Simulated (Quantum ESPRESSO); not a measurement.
# N K ELNES/XANES of WN2 (R-3m) from DFT, part 2 of 2

What does one-electron theory with a core hole give for the N K edge of WN2 (R-3m)?

Quantum ESPRESSO 7.5; X-ray absorption near-edge structure, plane-wave PAW PBE, one-electron final states by a Lanczos continued fraction.

So far. Step 8 (Spectrum with XCH, N atom 2): Main maxima below 24 eV (height): 2.4 eV (4.00), 4.2 eV (2.22), 13.4 eV (0.66), 17.2 eV (0.48), 19.4 eV (0.67) and 22.0 eV (0.44).  Step 8 (Spectrum with XCH, N atom 2): The total-energy difference is 405.70 eV. One term is added: -7.82 eV, since the hole is spin-paired here and a spin-polarised one costs that much less in the free atom (computed apart). The photon energy is then 397.88 eV. The functional leaves an error of a few eV in such absolute values.

### 11. Spectrum with XCH, other settings, N atom 2

This attempt departs from the first core-hole run: k mesh from sound to 1×1×1.

Input file xspectra.in:

```
&input_xspectra
   calculation='xanes_dipole', edge='K'
   prefix='x', outdir='tmp', xiabs=2, xe0=11.7841
   xonly_plot=.false., x_save_file='xanes.sav'
   xniter=3000, xcheck_conv=20, xerror=0.005
   xcoordcrys=.false., xepsilon(1)=1, xepsilon(2)=0, xepsilon(3)=0
/
&plot
   xnepoint=413, xemin=-10, xemax=45, terminator=.true., cut_occ_states=.true.
   xgamma=0.4
/
&pseudos
   filecore='../N.wfc'
/
&cut_occ
   cut_desmooth=0.1, cut_stepl=0.05, cut_stepu=0.05, cut_ierror=1e-5
/
1 1 1 0 0 0
```

The run is started by

```sh
> OMP_NUM_THREADS=1 mpirun --oversubscribe --bind-to none -np 4 xspectra.x -in xspectra.in > xspectra.out
```

Wall time 7.6 s (4 MPI ranks of Intel Xeon Platinum 8488C (Sapphire Rapids), shared host); peak memory 0.25 GiB; 29 s of CPU time.

The run finished. A setting was moved off its sound value on purpose, so it serves as a test and not as the result.

The fault put into the input: the spectrum is summed over the zone centre alone.

Against the first run the r.m.s. difference is 69 %. Another feature, at 4.7 eV (6.29), becomes the highest below 16 eV; the one at 2.4 eV (4.00) is now at 1.7 eV (5.10).

```csv
E (eV),first run,this run
-2.0,0.14,0.10
-0.5,0.55,0.26
1.0,2.46,2.18
2.5,3.98,1.76
4.0,2.20,2.00
5.5,1.23,1.65
7.0,0.40,0.41
8.5,0.36,0.27
10.0,0.27,0.09
11.5,0.26,0.10
13.0,0.63,0.65
14.5,0.50,0.24
16.0,0.32,0.14
17.5,0.43,0.77
19.0,0.56,0.60
20.5,0.36,0.30
22.0,0.44,0.41
23.5,0.41,0.75
25.0,0.34,0.12
26.5,0.35,0.09
28.0,0.46,0.55
29.5,0.58,0.20
31.0,0.50,0.38
```

### 12. Supercell with XCH, N atom 2

Another set-up is tried: occupations to [fd, 0.1].

Input file scf.in:

```
&control
   calculation='scf', prefix='x', pseudo_dir='../pp', outdir='tmp', tprnfor=.true.
/
&system
   ibrav=0, nat=12, ntyp=3, nbnd=60
   ecutwfc=50, ecutrho=530
   occupations='smearing', smearing='fd', degauss=0.1
/
&electrons
   conv_thr=1.2e-07, electron_maxstep=120
   mixing_beta=0.5
/
ATOMIC_SPECIES
W 1.0 W.pbe-spn-kjpaw.UPF
N0 1.0 N.pbe-n-kjpaw-1sch.UPF
N 1.0 N.pbe-n-kjpaw.UPF
CELL_PARAMETERS angstrom
  5.78000000 0.00000000 0.00000000
  2.89000000 -5.00562683 0.00000000
  2.89000000 1.66854228 -5.46666667
ATOMIC_POSITIONS crystal
W    0.00000000 0.00000000 0.00000000
W    0.00000000 0.50000000 0.00000000
W    0.50000000 0.00000000 0.00000000
W    0.50000000 0.50000000 0.00000000
N0   0.64600000 0.17700000 0.53100000
N    0.64600000 0.67700000 0.53100000
N    0.14600000 0.17700000 0.53100000
N    0.14600000 0.67700000 0.53100000
N    0.35400000 0.82300000 0.46900000
N    0.35400000 0.32300000 0.46900000
N    0.85400000 0.82300000 0.46900000
N    0.85400000 0.32300000 0.46900000
K_POINTS automatic
6 6 6 0 0 0
```

The run is started by

```sh
> OMP_NUM_THREADS=1 mpirun --oversubscribe --bind-to none -np 4 pw.x -nk 4 -in scf.in > scf.out
```

The job ended after 2.3 min (4 MPI ranks; peak memory 0.39 GiB; 9 min of CPU time).

The run finished. A setting was moved off its sound value on purpose, so it serves as a test and not as the result.

The fault put into the input: the smearing is far too wide.

### 13. Spectrum with XCH, N atom 2

Changes to xspectra.in since step 11:

```diff
@@ -2,3 +2,3 @@
    calculation='xanes_dipole', edge='K'
-   prefix='x', outdir='tmp', xiabs=2, xe0=11.7841
+   prefix='x', outdir='tmp', xiabs=2, xe0=11.9747
    xonly_plot=.false., x_save_file='xanes.sav'
@@ -17,2 +17,2 @@
 /
-1 1 1 0 0 0
+5 5 5 0 0 0
```

The run is started by

```sh
> OMP_NUM_THREADS=1 mpirun --oversubscribe --bind-to none -np 4 xspectra.x -nk 4 -in xspectra.in > xspectra.out
```

Run time: 3.5 min. Hardware: 4 MPI ranks; peak memory 0.3 GiB; 14 min of CPU time.

The run finished. A setting was moved off its sound value on purpose, so it serves as a test and not as the result.

The fault put into the input: the smearing is far too wide.

This run also has another mesh (5×5×5 against 7×7×7), so the 12 % r.m.s. difference can't be laid on the changed setting alone. The highest intensity below 16 eV goes from 2.4 eV (4.00) to 2.3 eV (4.09).

```csv
E (eV),first run,this run
-2.0,0.14,0.15
-0.5,0.55,0.65
1.0,2.46,2.54
2.5,3.98,3.94
4.0,2.20,2.32
5.5,1.23,1.18
7.0,0.40,0.37
8.5,0.36,0.37
10.0,0.27,0.27
11.5,0.26,0.29
13.0,0.63,0.68
14.5,0.50,0.47
16.0,0.32,0.32
17.5,0.43,0.40
19.0,0.56,0.61
20.5,0.36,0.36
22.0,0.44,0.43
23.5,0.41,0.40
25.0,0.34,0.34
26.5,0.35,0.36
28.0,0.46,0.47
29.5,0.58,0.55
31.0,0.50,0.50
```

### 14. With and without the hole

Both curves are counted from their own zero, so only the shift of weight within the empty states shows.

```csv
E (eV),no hole,XCH
-2.0,0.10,0.14
-1.0,0.21,0.30
0.0,0.97,1.39
1.0,1.76,2.46
2.0,1.71,3.42
3.0,2.15,3.17
4.0,2.57,2.20
5.0,2.62,1.41
6.0,2.59,0.98
7.0,0.81,0.40
8.0,0.54,0.38
9.0,0.41,0.32
10.0,0.31,0.27
11.0,0.28,0.25
12.0,0.34,0.35
13.0,0.62,0.63
14.0,0.63,0.58
15.0,0.44,0.41
16.0,0.29,0.32
17.0,0.36,0.46
18.0,0.33,0.35
19.0,0.48,0.56
20.0,0.48,0.46
21.0,0.34,0.37
22.0,0.40,0.44
23.0,0.42,0.43
24.0,0.33,0.34
25.0,0.30,0.34
26.0,0.32,0.35
27.0,0.31,0.37
28.0,0.38,0.46
29.0,0.45,0.55
30.0,0.47,0.56
31.0,0.42,0.50
32.0,0.46,0.51
```

With each curve scaled to its own mean, the area from −2 to 6 eV with the hole is 14.9 against 13.3, and the centre of weight from −1 to 20 eV moves by -0.7 eV (first and strongest maxima below 20 eV: 1.2 eV (1.77), 3.8 eV (2.60), 5.1 eV (2.65) and 5.8 eV (2.78) without the hole, 2.4 eV (4.00), 4.2 eV (2.22) and 19.4 eV (0.67) with it); the shape changes all the same, by 52 % r.m.s.

### 15. Runs not followed above

These runs aren't followed: redraws of a spectrum that repeat one shown, runs with a planted fault or a state judged unsound, or a program's part that gave no sound spectrum.

| program | step | status | elapsed |
| --- | --- | --- | --- |
| Quantum ESPRESSO | spectrum with XCH, other settings | converged | 3.4 min |

### 16. Results

| Item | Value |
| --- | --- |
| absorber and edge | N K, atom 2 of the ground-state input (counted from 1) |
| surroundings | 3 N at 1.70 Å (pyramidal, site symmetry 3m) |
| highest intensity below 16 eV | 2.4 eV above the zero, height 4.00 |
| photon energy of the zero, with the added terms | 397.9 eV (raw 405.7 eV; uncertain by a few eV) |

**Reading.** The N K edge of atom 2, with 3 N at 1.70 Å (pyramidal, site symmetry 3m), has its highest intensity of the first 16 eV at 2.4 eV above the zero, near 400 eV in photon energy (uncertain by a few eV), 4.0 times the mean level of the first 20 eV (Lorentzian half width 0.4 eV). With each curve scaled to its own mean, the area from −2 to 6 eV with the hole is 14.9 against 13.3, and the centre of weight from −1 to 20 eV moves by -0.7 eV (first and strongest maxima below 20 eV: 1.2 eV (1.77), 3.8 eV (2.60), 5.1 eV (2.65) and 5.8 eV (2.78) without the hole, 2.4 eV (4.00), 4.2 eV (2.22) and 19.4 eV (0.67) with it); the shape changes all the same, by 52 % r.m.s. At the N K edge of atom 2 polarisation matters most near 2.5 eV, where the curves differ by 4.6 on this scale. 2 further runs of this session are left out of this account as redundant. The holes are only 5.8 Å apart, so the shape is probably not converged with cell size; no larger cell was run here. The structure is a published determination, not relaxed.

[Logs are printed without paths, hosts, clocks, repeated set-up lines and the standing remarks that a program may print on its own settings, such as how far it seeks lower states.]

[Hosts, paths, dates, database ids (printed as entryN), source tags and the programs' standing remarks are cut or masked in the printed files.]

[Lists of maxima count a maximum above −3 eV only where it reaches 4 % of the highest in the window and stands out from its surroundings by 2 % of it (1.5 % where it reaches 55 %); shoulders and weaker maxima are passed over, and of the rest the first, up to two pre-edge ones and the few strongest are named.]
